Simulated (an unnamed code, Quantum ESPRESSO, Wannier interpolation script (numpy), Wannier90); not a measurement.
# Fe: cost and accuracy of the Hall conductivities

Aim: repeat the whole chain for Fe with tighter settings, and see what each step buys.

Program: the unnamed code. Level of theory: PBE, plane waves, spinors with spin–orbit coupling; Wannier interpolation. Results are calculated unless marked as measured.

**What experiment says.** Anomalous Hall conductivity: 1032 S/cm (counted along the magnetisation); bulk iron, as quoted in X. Wang, D. Vanderbilt, J. R. Yates and I. Souza, arXiv:0708.0858 (2007), Table II.

### 1. Set-up

It takes space group Im-3m (No. 229, cubic). Conventional cell: a = 2.840 Å, b = 2.840 Å, c = 2.840 Å, α = 90.00°, β = 90.00°, γ = 90.00°. Nearest to Fe lie 8 Fe at 2.46 Å.

As a file:

```cif
data_structure
_symmetry_space_group_name_H-M 'P 1'
_symmetry_Int_Tables_number 1
_cell_length_a 2.4598
_cell_length_b 2.4598
_cell_length_c 2.4598
_cell_angle_alpha 109.471
_cell_angle_beta 109.471
_cell_angle_gamma 109.471
_cell_volume 11.46
loop_
_atom_site_label
_atom_site_type_symbol
_atom_site_fract_x
_atom_site_fract_y
_atom_site_fract_z
_atom_site_occupancy
Fe1 Fe 0.00000 0.00000 0.00000 1
```

The cell is taken from the Crystallography Open Database. 

### 2. The state with spin–orbit coupling, the unnamed code

Without spin–orbit coupling the anomalous Hall conductivity of a collinear magnet vanishes, so the run uses two-component states. It also sets the energy scale for the windows of the Wannier step. With the coupling on, the direction of the moments lowers the symmetry and decides which components may be finite. A path through the zone is solved too, as a test for the model.

Starting order: parallel moments, majority spin along (0.00, 0.00, 1.00).

File input.yaml:

```yaml
crystal:
  lattice:
    - [-1.4201633333, 1.4201633333, 1.4201633333]
    - [1.4201633333, -1.4201633333, 1.4201633333]
    - [1.4201633333, 1.4201633333, -1.4201633333]
  atoms:
    - { symbol: Fe, position: [0.0, 0.0, 0.0], spin: 2.8, spin_axis: [0.0, 0.0, 1.0] }
kpoints:
  mp_grid: { grid: [8, 8, 8] }
  band_path:
    path:
      - [0.0, 0.0, 0.0]
      - [0.5, -0.5, 0.5]
      - [0.0, 0.0, 0.5]
      - [0.0, 0.0, 0.0]
      - [0.25, 0.25, 0.25]
      - [0.5, -0.5, 0.5]
    npoints: 15
scf:
  occupations: { method: fermi_dirac, width: 0.05 }
  n_extra_bands: 12
  max_iter: 120
hamiltonian:
  xc: pbe
  pseudopotentials: { kind: nc_fr }
magnetization:
  noncollinear: true
  spin_orbit: true
basis:
  ecutwfc: 860.0
output:
  write_bands: true
  eigenvalues: true
checkpoint:
  write: ck
```

Started as:

```bash
$ dft run input.yaml --threads 16 --pin off --max-ram 30720MiB --backend cpu --events-out ev --progress --plain --runs-dir out
```

Numbers of over 12 decimals in the logs are rounded to 6 here.

What it wrote:

```text
Warning: basis.ecutwfc = 860 eV is below the records' recommended 1224.512381 eV, and the density's cutoff is lower with it unless basis.ecutrho_ratio is high enough to keep the records' density cutoff: compare with a run at a higher cutoff
scf.n_extra_bands = 12 over 16 filled bands (N_el = 16.0): the run solves 28 bands
Engine: dft, aarch64-unknown-linux-gnu
Pseudopotentials: kind: nc_fr
[...]
k-point 0: bands = [... 12 lower, 15.9333, 17.1248, 17.1318, 18.2090, 18.2313, 18.2621, 20.2237, 20.2250, ... 8 higher]
  k-point 1: bands = [... 12 lower, 16.2726, 17.0379, 17.2014, 18.0550, 18.1947, 18.6388, 20.0761, 20.2977, ... 8 higher]
  k-point 2: bands = [... 12 lower, 16.9975, 17.1361, 17.2650, 17.5777, 17.8985, 19.6112, 19.9317, 20.3789, ... 8 higher]
  k-point 58: bands = [... 12 lower, 18.2482, 18.2833, 18.3178, 20.9108, 20.9467, 20.9817, 28.0136, 28.0727, ... 8 higher]
[key lines of the parts left out:]
SCF converged after 11 iterations
Magnetization: |M| = 2.3603 μB,  M = (+0.0000, +0.0000, +2.3603) μB
Free energy (F): -3409.077936 eV
Fermi energy:    18.336998 eV
```

It took 3.1 s on 16 threads of Arm Neoverse N1, shared host; peak memory 0.53 GiB.

Read from the output:

```yaml
fermi_energy: 18.34 eV
magnetization: 2.360 μB
```

The run ends ferromagnetic, in the typed pattern.

The cutoff lies under the one recommended for these potentials, to save time; total energies need not be converged at it.

### 3. Wannier functions

The dense sums are done on a tight-binding model made from this coarse mesh. The frozen window covers the Fermi energy, where the model has to be best; the outer window reaches high to give the trial orbitals states to project on.

Trial orbitals: Fe 4s, Fe 4p and Fe 3d (18 spinor functions). The windows are counted from the Fermi energy of the run before: outer to 48.0 eV above it, frozen to 2.0 eV.

input.yaml, the sections that differ from step 2:

```yaml
kpoints:
  mp_grid: { grid: [8, 8, 8] }
checkpoint:
  read: ck
  post_process_only: true
output:
  wannier:
    kmesh: [6, 6, 6]
    projections:
      - { species: Fe, l: s, shell: 4 }
      - { species: Fe, l: p, shell: 4 }
      - { species: Fe, l: d, shell: 3 }
    seedname: w
    disentanglement: { window: [9.8, 66.34], frozen_window: [9.8, 20.34] }
# crystal, scf, hamiltonian, magnetization, basis: as in step 2
```

What it wrote:

```text
[...]
Fe: the file doesn't list 4p, so it is added from the neutral free atom
[...]
Crystal: 1 atoms, lattice volume = 11.457 Å³
Basis set: ecut = 860 eV, 675 PW (Γ)
Bands: 28, of which v1, the nominal top of the filled ones, is band 16 counted from 1 (15 counted from 0)
Symmetry: 8 space group operations + 8 with time reversal
[...]
k-points: 59 of 512 (time reversal used)
[...]
--- Band table (eV; the first three rows and the last of 59) ---
  k-point 0: bands = [... 12 lower, 15.9333, 17.1248, 17.1318, 18.2090, 18.2313, 18.2621, 20.2237, 20.2250, ... 8 higher]
  k-point 1: bands = [... 12 lower, 16.2726, 17.0379, 17.2014, 18.0550, 18.1947, 18.6388, 20.0761, 20.2977, ... 8 higher]
  k-point 2: bands = [... 12 lower, 16.9975, 17.1361, 17.2650, 17.5777, 17.8985, 19.6112, 19.9317, 20.3789, ... 8 higher]
  k-point 58: bands = [... 12 lower, 18.2482, 18.2833, 18.3178, 20.9108, 20.9467, 20.9817, 28.0136, 28.0727, ... 8 higher]
[key lines of the parts left out:]
Magnetization: |M| = 2.3603 μB,  M = (+0.0000, +0.0000, +2.3603) μB
Free energy (F): -3409.077936 eV
Fermi energy:    18.336998 eV
```

Wall time 12 s (16 threads); peak memory 0.73 GiB; 90 s of CPU time.

The run warns that some states missed the solver's threshold; the test on the path below shows whether that reached the model.

The run wrote the overlaps, projections and energies for the next step.

### 4. Sums over the zone

The Berry curvature peaks sharply where spin–orbit coupling splits states near the Fermi energy, so the sum is repeated on finer meshes, and a temperature smooths the occupation step.

A script picks the subspace from the projections, lowers the spread by a short descent, and takes spin and orbital operators from the orthonormalised projections. Pairs of states closer than 0.02 eV are damped in the spin and orbital sums (the key broadening serves the optics alone). Meshes are rounded to multiples of the Wannier mesh, and the results are averaged over the point group, which imposes its zeros and equalities. The tops of the windows are set anew from the energies on the Wannier mesh. The key l_leaves_out drops the listed p shells from the orbital operator. Vectors are given as (σ_yz, σ_zx, σ_xy). The axis is that of the majority spin, which the programs print as a positive magnetization (up less down electrons); the magnetic moment of electrons points against their spin, so papers that count along it give the other sign.

File berry.in:

```
seed = w
model = projections
fermi_energy = 18.33700
temperature = 300
threads = 16
electrons = 8
moments = -0.000 -0.000 2.349
meshes = 48 48 48  102 102 102  156 156 156
reduce_mesh = true
outer_window = 9.8 63.51
frozen_window = 9.8 20.34
subspace_iterations = 15
spread_steps = 150
start = atomic
l_leaves_out = 2  # p shells of the metals
broadening = 0.2
plane = -0.0 -0.5 -0.5  0 1 0  0 0 1
plane_points = 61
node_window = 0.2
node_mesh = 14
tight_binding_limit = true
bands_file = bands.tsv
path = 0 0 0  0.5 -0.5 0.5  0 -0 0.5  0 0 0  0.25 0.25 0.25  0.5 -0.5 0.5
check_window = 1.5
```

Started as:

```bash
$ python berry.py berry.in
```

What it wrote:

```text
Wannier interpolation of Berry-phase quantities

 bands 44, functions 18, k-points 216 (6 6 6), neighbours 12
 states in the outer window: 24 to 35; frozen: 7 to 12
 subspace: Omega_I = 10.5886 A^2 after 15 iterations; least singular value of the projections 7.11e-02; spread descent 14 steps; share on the trial orbitals 0.9900
 total spread 17.2068 A^2
   n      centre (A)                     spread (A^2)
   1    0.0000    0.0000    0.0000     1.3615
   2    0.0000    0.0000    0.0000     1.4123
   3    0.0000    0.0000    0.0000     1.5685
   4    0.0000    0.0000    0.0000     1.6389
   5    0.0000    0.0000    0.0000     1.5686
   6    0.0000    0.0000    0.0000     1.6389
[...]
sums are averaged over 16 operations of the point group (8 with time reversal)
 Fermi level of the model for 8 electrons at 300 K: 18.3174 eV (-20 meV from the typed one)

 bands on the path within 1.5 eV of the Fermi level: miss against the run's own, r.m.s. 17.1 meV, largest 68 meV (653 levels)
 model ready after 13 s

 anomalous Hall conductivity at the Fermi level (S/cm)
   mesh            T = 0: yz          zx          xy    |  T: yz          zx          xy       seconds   points summed
   48   48   48          0.0         0.0      -552.4  |         0.0         0.0      -620.9      11.0    110592
  102  102  102          0.0         0.0      -618.0  |         0.0         0.0      -660.9       9.0     87480
  156  156  156          0.0         0.0      -554.9  |         0.0         0.0      -630.8      29.2    287280
 mesh 48 48 48: spin Hall z:xy x:yz y:zx      38.6     665.4     646.0; orbital    2382.4    2381.0    2385.3; Nernst   0.000   0.000  -1.399
 mesh 102 102 102: spin Hall z:xy x:yz y:zx      42.8     576.1     576.7; orbital    2374.3    2386.1    2377.2; Nernst   0.000   0.000  -0.802
 mesh 156 156 156: spin Hall z:xy x:yz y:zx      40.6     637.8     644.9; orbital    2383.8    2396.9    2388.3; Nernst   0.000   0.000  -1.501
 without the off-diagonal position elements, mesh 102 102 102, at T:         0.0         0.0      -656.3
 largest part removed by the averaging on the shifted mesh 48 48 48 (noise of model and mesh): ahc 8, shc 206, ohc 9

 at the Fermi level, T = 300 K: states below 8.000, density of states 1.023 /eV a cell
 anomalous Nernst conductivity yz zx xy (A/(m K)):     0.000     0.000    -1.501
 plasma energies xx yy zz (eV):    6.489    6.489    6.463
 spin moment of the model (muB):    0.000    0.000    2.323
 orbital moment about the atoms (muB):   0.0000   0.0000   0.0519
 spin Hall conductivity ((hbar/e) S/cm); rows current, columns field
   x         0.0        0.0        0.0
             0.0        0.0      637.8
             0.0     -644.9        0.0
   y         0.0        0.0     -637.8
             0.0        0.0        0.0
           644.9        0.0        0.0
   z         0.0       40.6        0.0
           -40.6        0.0        0.0
             0.0        0.0        0.0
 orbital (atom-centred) Hall conductivity ((hbar/e) S/cm); rows current, columns field
   x         0.0        0.0        0.0
             0.0        0.0     2396.9
             0.0    -2388.3        0.0
   y         0.0        0.0    -2396.9
             0.0        0.0        0.0
          2388.3        0.0        0.0
   z         0.0     2383.8        0.0
         -2383.8        0.0        0.0
             0.0        0.0        0.0
[...]
curvature map on 61 x 61 points: largest |Omega| x y z (A^2)       22.6       22.6       24.4

 touching points of neighbouring bands within 0.2 eV: 26 found (5 s; the search isn't exhaustive)
    k (fractional)              lower band  E-EF (eV)  Chern number
  -0.1609   0.1609   0.1817        8      -0.030 line or unresolved
   0.1609  -0.1609   0.1817        8      -0.030 line or unresolved
  -0.1260   0.1260  -0.1173        8      -0.075 line or unresolved
   0.1260  -0.1260  -0.1173        8      -0.075 line or unresolved
  -0.0999   0.0999   0.0940        8      -0.082 line or unresolved
   0.0999  -0.0999   0.0940        8      -0.082 line or unresolved
  -0.2217   0.2217  -0.4183        7      -0.035 line or unresolved
   0.2217  -0.2217  -0.4183        7      -0.035 line or unresolved
  -0.0798   0.0798  -0.0799        8      -0.084 line or unresolved
   0.0798  -0.0798  -0.0799        8      -0.084 line or unresolved
  -0.0801   0.0801   0.0818        8      -0.084 line or unresolved
  -0.2441   0.2441  -0.4861        7       0.161 line or unresolved
   0.2441  -0.2441  -0.4861        7       0.161 line or unresolved
  -0.2429   0.2429  -0.4768        7       0.150 line or unresolved
   0.2429  -0.2429  -0.4768        7       0.150 line or unresolved
   0.0340   0.0340  -0.0340        9      -0.055       -1
  -0.1613   0.1613   0.1837        8      -0.030 line or unresolved
   0.1613  -0.1613   0.1837        8      -0.030 line or unresolved
  -0.4730  -0.4730   0.4730        6      -0.047       +1
   0.4691  -0.4691  -0.2415        7       0.137 line or unresolved
  -0.4691   0.4691  -0.2415        7       0.137 line or unresolved
  -0.4440   0.4441   0.2341        7       0.070 line or unresolved
   0.4441  -0.4440   0.2341        7       0.070 line or unresolved
  -0.2181   0.2181   0.2211        9       0.151 line or unresolved
   0.2181  -0.2181   0.2211        9       0.151 line or unresolved
  -0.0340  -0.0340   0.0340        9      -0.055       +1

 done after 75 s
```

Run time: 75 s. Hardware: 16 threads; peak memory 0.42 GiB.

The model follows the run's bands within 1.5 eV of the Fermi energy to 17 meV r.m.s. and 68 meV at worst, inside the 50 and 400 meV that were set as limits.

On the meshes from coarse to fine the Hall conductivity along the spin axis at 300 K reads -621, -661 and -631 S/cm. The last step changes it by about 5 %.

On the meshes from coarse to fine the spin Hall component z:xy at 300 K reads 39, 43 and 41 (hbar/e) S/cm. The last step changes it by about 5 %.

T = 300 K, mesh [156, 156, 156]. Table of anomalous Hall conductivity, xy by shift of the Fermi energy, zero at the neutral filling:

shift of the Fermi energy (eV), anomalous Hall conductivity, xy (S/cm) and a bar from the least value:
```
    -1.50        411 ##############################
    -1.40        362 #############################
    -1.35        200 ##########################
    -1.25       -385 #################
    -1.20       -800 ##########
    -1.10      -1197 ###
    -1.00      -1371 
    -0.95      -1080 #####
    -0.85        196 ##########################
    -0.75        225 ###########################
    -0.70        301 ############################
    -0.60        364 #############################
    -0.55        152 ##########################
    -0.45       -178 ####################
    -0.35       -358 #################
    -0.30       -407 ################
    -0.20       -574 #############
    -0.10       -884 ########
    -0.05       -790 ##########
     0.00       -631 ############
     0.05       -575 #############
     0.10       -600 #############
     0.20       -708 ###########
     0.30       -556 ##############
     0.35       -468 ###############
     0.45       -393 ################
     0.55       -389 #################
     0.60       -391 #################
     0.70       -383 #################
     0.75       -376 #################
     0.85       -372 #################
     0.95       -372 #################
     1.00       -361 #################
     1.10       -360 #################
     1.20       -381 #################
     1.25       -387 #################
     1.35       -405 ################
     1.40       -411 ################
     1.50       -426 ################
```

T = 300 K, mesh [156, 156, 156]. Table of spin Hall conductivity, z:xy by shift of the Fermi energy, zero at the neutral filling:

shift of the Fermi energy (eV), spin Hall conductivity, z:xy ((hbar/e) S/cm) and a bar from the least value:
```
    -1.50       -145 ####
    -1.40       -211 ##
    -1.35       -296 
    -1.25       -255 #
    -1.20       -143 ####
    -1.10         21 #########
    -1.00        616 ########################
    -0.95        822 ##############################
    -0.85        293 ################
    -0.75        -68 ######
    -0.70        -55 ######
    -0.60        -51 #######
    -0.55        -34 #######
    -0.45         61 ##########
    -0.35        124 ###########
    -0.30        148 ############
    -0.20        162 ############
    -0.10         72 ##########
    -0.05         54 #########
     0.00         41 #########
     0.05         32 #########
     0.10         23 #########
     0.20         17 ########
     0.30        -39 #######
     0.35        -70 ######
     0.45        -85 ######
     0.55        -90 ######
     0.60        -92 #####
     0.70        -92 #####
     0.75        -89 ######
     0.85        -82 ######
     0.95        -73 ######
     1.00        -66 ######
     1.10        -52 #######
     1.20        -38 #######
     1.25        -32 #######
     1.35        -18 #######
     1.40        -11 ########
     1.50          9 ########
```

### 5. Self-consistent run, the unnamed code

The chain is run anew with the cutoff, the self-consistent mesh, the Wannier mesh and the top of the frozen window raised together, so their effects aren't told apart.

Starting order: parallel moments, majority spin along (0.00, 0.00, 1.00).

input.yaml, the sections that differ from step 3:

```yaml
kpoints:
  mp_grid: { grid: [10, 10, 10] }
  band_path:
    path:
      - [0.0, 0.0, 0.0]
      - [0.5, -0.5, 0.5]
      - [0.0, 0.0, 0.5]
      - [0.0, 0.0, 0.0]
      - [0.25, 0.25, 0.25]
      - [0.5, -0.5, 0.5]
    npoints: 15
basis:
  ecutwfc: 980.0
output:
  write_bands: true
  eigenvalues: true
checkpoint:
  write: ck
# crystal, scf, hamiltonian, magnetization: as in step 3
```

Started as:

```bash
$ dft run input.yaml --threads 16 --pin off --max-ram 30720MiB --backend cpu --events-out ev --progress --plain --runs-dir out
```

What it wrote:

```text
[...]
Crystal: 1 atoms, lattice volume = 11.457 Å³
Basis set: ecut = 980 eV, 791 PW (Γ)
Bands: 28, of which v1, the nominal top of the filled ones, is band 16 counted from 1 (15 counted from 0)
Symmetry: 8 space group operations + 8 with time reversal
[...]
k-points: 102 of 1000 (time reversal used)
[...]
k-point 0: bands = [... 12 lower, 16.0543, 17.1980, 17.2057, 18.0700, 18.0915, 18.1229, 20.2041, 20.2050, ... 8 higher]
  k-point 1: bands = [... 12 lower, 16.2465, 17.1001, 17.2109, 17.9629, 18.0561, 18.3386, 20.0640, 20.2104, ... 8 higher]
  k-point 2: bands = [... 12 lower, 16.8457, 17.0066, 17.2425, 17.6234, 17.8865, 19.0036, 19.8632, 20.2488, ... 8 higher]
  k-point 101: bands = [... 12 lower, 18.3970, 18.4318, 18.4666, 20.7770, 20.8130, 20.8482, 28.0418, 28.0875, ... 8 higher]
[key lines of the parts left out:]
SCF converged after 13 iterations
Magnetization: |M| = 2.1726 μB,  M = (-0.0000, -0.0000, +2.1726) μB
Free energy (F): -3410.049437 eV
Fermi energy:    18.331226 eV
```

The job ended after 6.8 s (16 threads; peak memory 0.67 GiB; 90 s of CPU time).

Read from the output:

* Fermi energy: 18.33 eV
* magnetization: 2.173 μB

The run ends ferromagnetic, in the typed pattern.

Against the run before, the free energy moves by -972 meV an atom.

### 6. The Wannier set

The Wannier step is made anew for this run.

Trial orbitals: Fe 4s, Fe 4p and Fe 3d (18 spinor functions). The windows are counted from the Fermi energy of the run before: outer to 48.0 eV above it, frozen to 3.0 eV.

input.yaml, the sections that differ from step 5:

```yaml
kpoints:
  mp_grid: { grid: [10, 10, 10] }
checkpoint:
  read: ck
  post_process_only: true
output:
  wannier:
    kmesh: [7, 7, 7]
    projections:
      - { species: Fe, l: s, shell: 4 }
      - { species: Fe, l: p, shell: 4 }
      - { species: Fe, l: d, shell: 3 }
    seedname: w
    disentanglement: { window: [9.82, 66.33], frozen_window: [9.82, 21.33] }
# crystal, scf, hamiltonian, magnetization, basis: as in step 5
```

What it wrote:

```text
[...]
Fe: the file doesn't list 4p, so it is added from the neutral free atom
[...]
Crystal: 1 atoms, lattice volume = 11.457 Å³
Basis set: ecut = 980 eV, 791 PW (Γ)
Bands: 28, of which v1, the nominal top of the filled ones, is band 16 counted from 1 (15 counted from 0)
Symmetry: 8 space group operations + 8 with time reversal
[...]
k-points: 102 of 1000 (time reversal used)
[...]
--- Band table (eV; the first three rows and the last of 102) ---
  k-point 0: bands = [... 12 lower, 16.0543, 17.1980, 17.2057, 18.0700, 18.0915, 18.1229, 20.2041, 20.2050, ... 8 higher]
  k-point 1: bands = [... 12 lower, 16.2465, 17.1001, 17.2109, 17.9629, 18.0561, 18.3386, 20.0640, 20.2104, ... 8 higher]
  k-point 2: bands = [... 12 lower, 16.8457, 17.0066, 17.2425, 17.6234, 17.8865, 19.0036, 19.8632, 20.2488, ... 8 higher]
  k-point 101: bands = [... 12 lower, 18.3970, 18.4318, 18.4666, 20.7770, 20.8130, 20.8482, 28.0418, 28.0875, ... 8 higher]
[key lines of the parts left out:]
Magnetization: |M| = 2.1726 μB,  M = (-0.0000, -0.0000, +2.1726) μB
Free energy (F): -3410.049437 eV
Fermi energy:    18.331226 eV
```

Elapsed: 20 s, on 16 threads; peak memory 1.1 GiB; 2.8 min of CPU time.

The run warns that some states missed the solver's threshold; the test on the path below shows whether that reached the model.

The run wrote the overlaps, projections and energies for the next step.

[end of part 1 of 2]

[Logs and program files are shortened in this print: banners, set-up blocks, solver, clock and traceback lines can be left out without a mark of their own.]

[Logs are printed without paths, hosts, clocks, repeated set-up lines and the standing remarks that a program may print on its own settings, such as how far it seeks lower states.]

[Hosts, paths, dates, database ids (printed as entryN), source tags and the programs' standing remarks are cut or masked in the printed files.]

[Where a cell is said to come from a database of computed structures, the database is the Materials Project.]

[Lattice constants of own cells that a recipe calls measured were typed without a cited source.]

[This study's Quantum ESPRESSO runs used version 7.5.]
